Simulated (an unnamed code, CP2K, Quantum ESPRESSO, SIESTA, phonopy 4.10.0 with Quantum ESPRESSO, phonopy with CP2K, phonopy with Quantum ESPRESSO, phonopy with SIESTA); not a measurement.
## BN (Fmm2): bases and programs for finite displacements

Wanted: supercells of BN (Fmm2) of one size, with several sources of forces.

Method: DFT LDA, scalar-relativistic, plane waves, JTH PAW pseudopotentials (first level), in Quantum ESPRESSO 7.5.

## (1) Starting point

It takes space group Fmm2 (No. 42, orthorhombic). The conventional cell has a = 2.503 Å, b = 6.991 Å, c = 4.332 Å, α = 90.00°, β = 90.00°, γ = 90.00°. Nearest to B lie 3 N at 1.44 Å. N has 3 B at 1.44 Å nearest. Farther neighbours and most contacts between anions are not listed.

## (2) A probe with smearing

A cheap run with smearing and empty bands tells whether the crystal has a gap, which sets the smearing width and the k meshes later on.

This step: DFT LDA, scalar-relativistic, plane waves, PAW; PAW set soft_1 (unnamed code).

input.yaml

```yaml
crystal:
  lattice:
    - [0.0, 3.49531583, 2.16609124]
    - [1.2516321, 0.0, 2.16609124]
    - [1.2516321, 3.49531583, 0.0]
  atoms:
    - { symbol: B, position: [4.865e-05, 4.865e-05, 0.99995135] }
    - { symbol: "N", position: [0.66665134, 0.66665134, 0.33334866] }
kpoints:
  mp_grid: { grid: [8, 8, 8] }
hamiltonian:
  xc: lda
  pseudopotentials: { kind: paw, paw: { folder: soft_1 }, xc_functional: pbe }
scf:
  occupations: { method: gaussian, width: 0.1 }
output:
  forces: true
  stress: true
  eigenvalues: true
```

Command:

```bash
> dft run input.yaml --threads 4 --pin off --max-ram 9216MiB --backend cpu --events-out ev --progress --plain --runs-dir out
```

Numbers of over 12 decimals in the logs are rounded to 6 here.

Output:

```text
Engine: dft, x86_64-unknown-linux-gnu
Pseudopotentials: kind: paw
Pseudopotential: B, paw, valence charge 3, recommended cutoff 420 eV (normal), soft_1/B.paw
Pseudopotential: N, paw, valence charge 5, recommended cutoff 420 eV (normal), soft_1/N.paw
Functional definition: SPW92
  exchange = slater_x
  correlation = pw_c
Crystal: 2 atoms, lattice volume = 18.953 Å³
Basis set: ecut = 420 eV, 365 PW (Γ)
Bands: 8, of which v1, the nominal top of the filled ones, is band 4 counted from 1 (3 counted from 0)
Symmetry: 4 space group operations
Space group: Fmm2 (ITA 42), of the structure as read, at distance tolerance 2.7e-5 Å
k-points: 95 of 512 (time reversal used)
Non-local potential: B, projectors of the file, l = 0: 2, l = 1: 2, l = 2: 1
Non-local potential: N, projectors of the file, l = 0: 2, l = 1: 2, l = 2: 1
PAW form: soft (Blöchl's): semilocal exchange-correlation on the pseudo side does not see the compensation charge
[...]
E_ewald      = -234.283781
  E_core_change = 0.125878  (= ΣΔE_core)
  E_smearing   = -0.000000  (= −TS)
  E_closure    = 0.000000  (closes the sum)
  Σ components = -526.339308   (vs F -526.339308, Δ=0.00e0)
--- Forces (eV/Å), atoms counted from 1 ---
  atom   1  B     -0.00000000     0.00000000     0.01037513
  atom   2  N      0.00000000    -0.00000000    -0.01037674
  max |Σ_I F_I| component: 1.60e-6 eV/Å
--- Stress (GPa, compression-positive) ---
       -6.044084       0.000000       0.000000
        0.000000      -1.107451      -0.000000
        0.000000      -0.000000      -5.999465
  P = ⅓ Tr σ = -4.3837 GPa (-43.837 kbar)
--- Band table (eV; the first three rows and the last of 95) ---
  k-point 0: bands = ["-13.6189", "-0.4711", "2.6093", "2.6169", "8.5581", "15.4531", "15.5146", "16.8232"]
  k-point 1: bands = ["-13.3082", "-0.1703", "1.4409", "2.0645", "9.2336", "15.3353", "15.7964", "16.7535"]
  k-point 2: bands = ["-12.4209", "-1.1028", "0.7362", "0.9866", "10.8163", "13.3829", "15.1230", "19.9106"]
  k-point 94: bands = ["-10.4455", "-5.0022", "-0.1919", "3.5194", "9.6941", "13.3743", "15.8469", "17.4590"]
[key lines of the parts left out:]
SCF converged after 7 iterations
Free energy (F): -526.339308 eV
Fermi energy:    5.881580 eV
```

The job ended after 1 s (4 threads of AMD EPYC 9B45 (Zen 5), shared host; peak memory 0.31 GiB; 1.5 s of CPU time).

Worked out from the results:

| Property | Result |
| --- | --- |
| pressure | -4.384 GPa |
| gap on the k-mesh | 3.622 eV |
| volume per atom | 9.476 Å³ |

A gap of 3.6 eV opens on this mesh, so the crystal is taken as an insulator; the start stands at -4.4 GPa.

## (3) Relaxing the cell, Quantum ESPRESSO LDA

A level has its own equilibrium cell, which is sought here; levels that aren't relaxed below take the first one's cell. Plane waves with JTH PAW potentials: the basis doesn't move with the atoms and converges with the cutoff.

This step: DFT LDA, scalar-relativistic, plane waves, JTH PAW pseudopotentials (Quantum ESPRESSO 7.5).

relax.py

```python
import os
import numpy as np
from ase.io import read, write
from ase.calculators.espresso import Espresso, EspressoProfile
from ase.constraints import FixSymmetry
from ase.optimize import BFGS
from ase.filters import FrechetCellFilter

def calculator(label):
    return Espresso(profile=EspressoProfile(command='mpirun -n 4 pw.x -nk 4', pseudo_dir=os.path.abspath('pseudo')), directory=label,
                    pseudopotentials={'B': 'B.upf', 'N': 'N.upf'}, kpts=(10, 10, 10),
                    input_data=dict(ecutwfc=68.0, ecutrho=340.0, occupations='smearing', smearing='gaussian', degauss=0.002, conv_thr=1e-10,
                                    mixing_beta=0.7, electron_maxstep=200, tprnfor=True, tstress=True))

atoms = read('POSCAR')
atoms.set_constraint(FixSymmetry(atoms, symprec=1e-3))
atoms.calc = calculator('relax')
opt = BFGS(FrechetCellFilter(atoms), trajectory='relax.traj')
if not opt.run(fmax=0.002, steps=80):
    raise RuntimeError('relaxation not converged')
print('cell', atoms.cell.cellpar().round(4), 'volume per atom', round(atoms.get_volume() / len(atoms), 4))
```

POSCAR

```
B  N 
 1.0000000000000000
     0.0000000000000000    3.4953158300000000    2.1660912400000001
     1.2516320999999999    0.0000000000000000    2.1660912400000001
     1.2516320999999999    3.4953158300000000    0.0000000000000000
 B   N  
   1   1
Direct
  0.0000486500000002  0.0000486499999999  0.9999513499999998
  0.6666513400000001  0.6666513400000000  0.3333486600000000
```

Command:

```bash
> python relax.py
```

Output:

```text
[banners, grids, parts of the stress and lines that vanish by symmetry left out]
[clock times left out]
Step          Energy          fmax
BFGS:    0     -525.333744        0.375533
BFGS:    1     -525.336775        0.212091
BFGS:    2     -525.338162        0.079708
BFGS:    3     -525.338232        0.079325
[...]
BFGS:    8     -525.342628        0.003896
BFGS:    9     -525.342635        0.001589
cell [ 3.8953  2.486   3.4771 79.6786 38.8944 61.427 ] volume per atom 8.6959
```

Step by step:

```tsv
step	energy less that of the first step (eV)	largest force (eV/Å)	volume (Å³)
1	0.0000	0.0105	18.95
2	-0.0030	0.0022	18.84
3	-0.0044	0.0041	18.68
4	-0.0045	0.0013	18.67
5	-0.0078	0.1698	17.48
6	-0.0086	0.0932	17.39
7	-0.0089	0.0079	17.42
8	-0.0089	0.0016	17.38
9	-0.0089	0.0005	17.39
10	-0.0089	0.0001	17.39
```

```tsv
conventional cell, symmetrised	before	after	change
a (Å)	2.503	2.489	-0.6 %
b (Å)	6.991	6.494	-7.1 %
c (Å)	4.332	4.304	-0.6 %
volume (Å³/atom)	9.48	8.70	-8.2 %
```

Final coordinates:

```
CELL_PARAMETERS angstrom
0.00000 3.24679 2.15210
1.24450 0.00000 2.15210
1.24450 3.24679 0.00000
ATOMIC_POSITIONS crystal
B 0.00013 0.00013 0.99987
N 0.66657 0.66657 0.33343
```

Worked out from the results:

* volume per atom: 8.696 Å³

The cutoff is raised for this step, since the stress converges more slowly than the forces and a low one would shrink the cell.

## (4) Forces on displaced supercells, Quantum ESPRESSO LDA (own cell)

Moving one atom of a 2×2×2 supercell by 0.01 Å and reading all forces gives a row of force constants; symmetry keeps the number of cells small.

forces.py

```python
import os
import numpy as np
from ase.io import read, write
from ase.calculators.espresso import Espresso, EspressoProfile
from glob import glob

def calculator(label):
    return Espresso(profile=EspressoProfile(command='mpirun -n 4 pw.x -nk 4', pseudo_dir=os.path.abspath('pseudo')), directory=label,
                    pseudopotentials={'B': 'B.upf', 'N': 'N.upf'}, kpts=(5, 5, 5),
                    input_data=dict(ecutwfc=50.0, ecutrho=250.0, occupations='smearing', smearing='gaussian', degauss=0.002, conv_thr=1e-10,
                                    mixing_beta=0.7, electron_maxstep=200, tprnfor=True, tstress=False))

forces = []
for name in sorted(glob('POSCAR-*')):
    atoms = read(name, format='vasp')
    atoms.calc = calculator(name.replace('POSCAR', 'disp'))
    forces.append(atoms.get_forces())
    print(name, 'energy', round(atoms.get_potential_energy(), 6), 'eV  largest force', round(float(abs(forces[-1]).max()), 5), 'eV/A', flush=True)
np.save('forces.npy', np.array(forces))
```

POSCAR

```
B  N 
 1.0000000000000000
     0.0000000000000000    3.2467929000000004    2.1521003000000003
     1.2445003000000001    0.0000000000000000    2.1521003000000007
     1.2445003000000001    3.2467929000000004    0.0000000000000000
 B   N  
   1   1
Direct
  0.0001319999999999  0.0001320000000001  0.9998680000000001
  0.6665679000000000  0.6665679000000001  0.3334321000000000
```

displace.py

```python
import phonopy
from phonopy.interface.calculator import read_crystal_structure, write_supercells_with_displacements

cell, info = read_crystal_structure('POSCAR', interface_mode='vasp')
ph = phonopy.Phonopy(cell, supercell_matrix=[2, 2, 2], primitive_matrix='P')
ph.generate_displacements(distance=0.01)
write_supercells_with_displacements('vasp', ph.supercell, ph.supercells_with_displacements)
ph.save('phonopy_disp.yaml')
print(len(ph.supercells_with_displacements), 'displaced supercells of', len(ph.supercell), 'atoms')
```

Command:

```bash
> python displace.py
> python forces.py
```

Output:

```text
POSCAR-001 energy -4202.679583 eV  largest force 0.4012 eV/A
POSCAR-002 energy -4202.679565 eV  largest force 0.40983 eV/A
POSCAR-003 energy -4202.67956 eV  largest force 0.43391 eV/A
POSCAR-004 energy -4202.67958 eV  largest force 0.42514 eV/A
```

The largest force components lie between 0.40 and 0.43 eV/Å. The forces are taken at 50 Ry, well under the cutoff of the relaxation, so they carry a larger basis error.

## (5) From forces to phonons, Quantum ESPRESSO LDA (own cell)

Forces over shifts give the constants, symmetry fills in the rest, and the drift of the forces is removed so that the acoustic modes vanish at Γ. Only wavevectors that fit the supercell are exact.

phonons.py

```python
import numpy as np
import phonopy

ph = phonopy.load('phonopy_disp.yaml', produce_fc=False, is_nac=False)
f = np.load('forces.npy')
ph.forces = f - f.mean(axis=1, keepdims=True)
ph.produce_force_constants()
ph.symmetrize_force_constants()
ph.run_mesh([2, 2, 2], is_gamma_center=True)
for q, w, x in zip(ph.mesh.qpoints, ph.mesh.weights, ph.mesh.frequencies):
    print('q', np.round(q, 4), 'weight', w, 'THz', np.round(x, 3))
ph.run_mesh([15, 15, 15], is_gamma_center=True)
ph.run_thermal_properties(temperatures=[100, 300], cutoff_frequency=0.05)
for t, F, S, C in zip(*ph.thermal_properties.thermal_properties):
    print(f'T {t:.0f} K  F {F:.3f} kJ/mol  S {S:.3f} J/K/mol  Cv {C:.3f} J/K/mol')
```

Command:

```bash
> python phonons.py
```

Output:

```text
q [0. 0. 0.] weight 1 THz [-0.    -0.     0.    22.816 41.675 41.699]
q [-0.5  0.   0. ] weight 4 THz [ 9.651 16.441 18.54  35.027 38.667 39.559]
q [-0.5 -0.5  0. ] weight 1 THz [ 8.801 16.435 17.871 35.08  38.761 39.982]
q [-0.5  0.  -0.5] weight 1 THz [-1.271  2.133  3.492 24.322 41.625 41.829]
q [-1.  -0.5 -0.5] weight 1 THz [10.263 16.503 19.028 34.995 38.774 39.008]
T 100 K  F 30.038 kJ/mol  S 1.772 J/K/mol  Cv 4.107 J/K/mol
T 300 K  F 28.593 kJ/mol  S 13.404 J/K/mol  Cv 19.601 J/K/mol
```

Worked out from the results:

* share of modes beyond 3i cm⁻¹ on the dense interpolated mesh: 4.00e-4
* lowest frequency on the path: -42.39 cm⁻¹
* highest optical zone-centre mode (no LO-TO term): 1391 cm⁻¹
* lowest optical zone-centre mode: 761.0 cm⁻¹
* lowest mode on the q mesh (acoustic ones at the zone centre apart): -42.39 cm⁻¹

No LO-TO term; unit eigenvectors of the mass-weighted matrix. The modes at Γ (shares of kinetic energy by element, %):

```tsv
mode	frequency (cm⁻¹)	B %	N %
1	0.0	44	56
2	0.0	44	56
3	0.0	44	56
4	761.0	56	44
5	1390.1	56	44
6	1390.9	56	44
```

Displacements in mode 4 (761.0 cm⁻¹), the largest set to 1:
```
B1   0.00  1.00  0.00
N2   0.00 -0.77  0.00
```

Displacements in mode 5 (1390.1 cm⁻¹), the largest set to 1:
```
B1   0.00  0.00  1.00
N2   0.00  0.00 -0.77
```

Frequencies (cm⁻¹) at each irreducible wavevector; negative means imaginary. Frequencies by wavevector:

```tsv
q (fractions)	star	mode 1	mode 2	mode 3	mode 4	mode 5	mode 6
0 0 0	1	0	0	0	761	1390	1391
-0.5 0 0	4	321.9	548.4	618.4	1168	1290	1320
-0.5 -0.5 0	1	293.6	548.2	596.1	1170	1293	1334
-0.5 0 -0.5	1	-42.39	71.16	116.5	811.3	1388	1395
-1 -0.5 -0.5	1	342.3	550.5	634.7	1167	1293	1301
```

Phonopy, no LO-TO term. Phonon branches along the path, in cm⁻¹:

```tsv
point	branch 1	branch 2	branch 3	branch 4	branch 5	branch 6
Γ	0	0	0	761	1390	1391
halfway	-31	50	83	787	1389	1393
Y	-42	71	116	811	1388	1395
halfway	256	381	728	751	1349	1388
T	342	550	635	1167	1293	1301
halfway	319	549	616	1169	1293	1318
Z	294	548	596	1170	1293	1334
halfway	216	376	681	764	1346	1399
Γ	0	0	0	761	1390	1391
halfway	234	526	672	872	1340	1374
Σ0	348	611	818	1098	1200	1360
jump to U0	348	611	818	1098	1200	1360
halfway	345	627	647	1145	1252	1334
T	342	550	635	1167	1293	1301
jump to Y	-42	71	116	811	1388	1395
halfway	194	424	738	745	1355	1394
C0	303	609	826	1082	1223	1369
jump to A0	303	609	826	1082	1223	1369
halfway	310	587	749	1121	1240	1362
Z	294	548	596	1170	1293	1334
```

The phonon branches as a text plot (rows in cm⁻¹; labels by their first letter):

```
   1371 |************        *******************   *************
   1311 |          *************         ***    ***      *      *
   1250 |                                   *   **        *  ***
   1190 |             *******                ***  *        **   *
   1130 |                    *                 ***           ***
   1070 |            *                      ***           ***
   1010 |           *         *            *             *
    950 |                                 *
    890 |                      *         *              *
    829 |    ***   *                         **    *   *   **
    769 |****   ***             *  **** *   *  *    ***   *  *
    709 |         **            ***    **  *           ***    *
    649 |           *****     **         ***    ***   *  **
    589 |                *****            * **** *      *  ******
    529 |        *  ***********  *       *        *  * *        *
    469 |                              *
    409 |       * **           *  *     *           *
    348 |           ******      *     *     *******   *
    288 |        * *      *****  *        **         *   ********
    228 |       ***            ** *    * *          *  **
    168 |       *                *   ** *          ****
    108 |   ****                  ** ***           *
     48 | *****                    * *             *
    -12 |******                     *
         Γ    Y       T     Z       Γ         Σ|UT|Y      C|A   Z
```

The phonon density of states has structure finer than the step of the table below, so its rows give means over 50 cm⁻¹, whole bins alone (the curve runs from -52.3 to 1454 cm⁻¹). Peaks (cm⁻¹: height): B 269.8: 0.00184, 620.2: 0.0104, 1359.1: 0.0137; N 317.1: 0.00983, 402.4: 0.00185, 544.5: 0.00251, 733.9: 0.00282, 1084.4: 0.00365, 1359.1: 0.00783.

Phonopy on the run's constants, 21x21x21 mesh, Gaussian sigma 10.8 cm-1. Table of phonon density of states by wavenumber; means over each step; values in 1/cm⁻¹/cell:

```tsv
wavenumber (cm⁻¹)	B	N
0	1.5e-5	2.3e-5
50	1.3e-4	1.7e-4
100	4.4e-4	5.9e-4
150	9.8e-4	0.00143
200	0.00115	0.00200
250	0.00138	0.00330
300	0.00152	0.00765
350	7.6e-4	0.00340
400	8.8e-4	0.00112
450	7.8e-4	9.8e-4
500	0.00105	0.00132
550	0.00171	0.00205
600	0.00653	0.00193
650	0.00647	0.00253
700	0.00341	0.00216
750	0.00253	0.00221
800	0.00123	0.00145
850	5.9e-4	9.5e-4
900	4.7e-4	8.4e-4
950	4.7e-4	9.3e-4
1000	5.6e-4	0.00124
1050	6.7e-4	0.00198
1100	5.5e-4	0.00324
1150	1.9e-4	0.00191
1200	9.3e-4	1.9e-4
1250	0.00229	7.1e-4
1300	0.00488	0.00314
1350	0.0113	0.00652
1400	0.00612	0.00399
```

The thermal lines of the log leave the imaginary modes out and are not taken as results.

The lowest mode on the 2×2×2 mesh, acoustic ones at Γ apart, is imaginary, 42i cm⁻¹.

## (6) Relaxing the atoms, CP2K LDA DZVP-MOLOPT-SR-GTH

The cell is kept, and the atoms are brought to rest at this level, so that the force constants belong to its own geometry. Gaussian orbitals (DZVP-MOLOPT-SR-GTH) carry the states and a plane-wave grid the density; both limit the forces.

This step: DFT LDA, Gaussian and plane waves, DZVP-MOLOPT-SR-GTH basis, GTH pseudopotentials (CP2K 2026.2).

relax.py

```python
import os
import numpy as np
from ase.io import read, write
from ase.units import Rydberg
from ase.calculators.cp2k import CP2K
from ase.constraints import FixSymmetry
from ase.optimize import BFGS

INP = '''&FORCE_EVAL
 &DFT
  &XC
   &XC_FUNCTIONAL PADE
   &END
  &END
  &MGRID
   REL_CUTOFF 60
  &END
  &QS
   EPS_DEFAULT 1E-12
  &END
  &KPOINTS
   SCHEME MONKHORST-PACK 10 10 10
   GAMMA_CENTERED T
  &END
  &SCF
   EPS_SCF 2E-8
   SCF_GUESS ATOMIC
   ADDED_MOS 8
   &DIAGONALIZATION
   &END
   &MIXING
    METHOD BROYDEN_MIXING
    ALPHA 0.2
    NBUFFER 10
   &END
   &SMEAR
    METHOD FERMI_DIRAC
    ELECTRONIC_TEMPERATURE 300
   &END
  &END
 &END
&END'''

def calculator(label):
    return CP2K(command='mpirun -n 4 cp2k.psmp -s', label=label, xc=None, basis_set='DZVP-MOLOPT-SR-GTH', basis_set_file='BASIS_MOLOPT',
                potential_file='GTH_POTENTIALS', pseudo_potential='GTH-PADE', cutoff=1200 * Rydberg, max_scf=200,
                stress_tensor=False, print_level='MEDIUM', inp=INP)

atoms = read('POSCAR')
atoms.set_constraint(FixSymmetry(atoms, symprec=1e-3))
atoms.calc = calculator('relax')
opt = BFGS(atoms, trajectory='relax.traj')
if not opt.run(fmax=0.002, steps=80):
    raise RuntimeError('relaxation not converged')
print('cell', atoms.cell.cellpar().round(4), 'volume per atom', round(atoms.get_volume() / len(atoms), 4))
```

POSCAR is that of step 4.

Command:

```bash
> python relax.py
```

Output:

```text
[clock times left out]
Step          Energy          fmax
BFGS:    0     -351.004624        0.000628
cell [ 3.8953  2.486   3.4771 79.6786 38.8944 61.427 ] volume per atom 8.6959
```

Hardly anything moved in the relaxation; the energy changed by under 0.2 meV an atom.

The free energy falls by 0.0 meV an atom, and the optimiser's largest gradient ends at 6.3e-4 eV/Å.

## (7) Displaced cells, CP2K LDA DZVP-MOLOPT-SR-GTH

forces.py

```python
import os
import numpy as np
from ase.io import read, write
from ase.units import Rydberg
from ase.calculators.cp2k import CP2K
from glob import glob

INP = '''&FORCE_EVAL
 &DFT
  &XC
   &XC_FUNCTIONAL PADE
   &END
  &END
  &MGRID
   REL_CUTOFF 60
  &END
  &QS
   EPS_DEFAULT 1E-12
  &END
  &KPOINTS
   SCHEME MONKHORST-PACK 2 2 2
   GAMMA_CENTERED T
  &END
  &SCF
   EPS_SCF 2E-8
   SCF_GUESS ATOMIC
   ADDED_MOS 32
   &DIAGONALIZATION
   &END
   &MIXING
    METHOD BROYDEN_MIXING
    ALPHA 0.2
    NBUFFER 10
   &END
   &SMEAR
    METHOD FERMI_DIRAC
    ELECTRONIC_TEMPERATURE 300
   &END
  &END
 &END
&END'''

def calculator(label):
    return CP2K(command='mpirun -n 4 cp2k.psmp -s', label=label, xc=None, basis_set='DZVP-MOLOPT-SR-GTH', basis_set_file='BASIS_MOLOPT',
                potential_file='GTH_POTENTIALS', pseudo_potential='GTH-PADE', cutoff=1200 * Rydberg, max_scf=200,
                stress_tensor=False, print_level='MEDIUM', inp=INP)

forces = []
for name in sorted(glob('POSCAR-*')):
    atoms = read(name, format='vasp')
    atoms.calc = calculator(name.replace('POSCAR', 'disp'))
    forces.append(atoms.get_forces())
    print(name, 'energy', round(atoms.get_potential_energy(), 6), 'eV  largest force', round(float(abs(forces[-1]).max()), 5), 'eV/A', flush=True)
    atoms.calc.close()
np.save('forces.npy', np.array(forces))
```

POSCAR is that of step 6.

displace.py is that of step 4.

Command:

```bash
> python displace.py
> python forces.py
```

Output:

```text
POSCAR-001 energy -2807.9182 eV  largest force 0.40249 eV/A
POSCAR-002 energy -2807.918138 eV  largest force 0.41646 eV/A
POSCAR-003 energy -2807.918137 eV  largest force 0.44155 eV/A
POSCAR-004 energy -2807.918199 eV  largest force 0.42734 eV/A
```

Numbers from this step:

```yaml
net_force_left_over_by_displaced_cell: 2.60e-4, 2.80e-4, 2.40e-4, 5.00e-4 eV/Å
```

The largest force components lie between 0.40 and 0.44 eV/Å.

[end of part 1 of 3]

[Host names and launcher messages were left out of these logs when they were recorded.]

[Logs are printed without paths, hosts, clocks, repeated set-up lines and the standing remarks that a program may print on its own settings, such as how far it seeks lower states.]

[Hosts, paths, dates, database ids (printed as entryN), source tags and the programs' standing remarks are cut or masked in the printed files.]
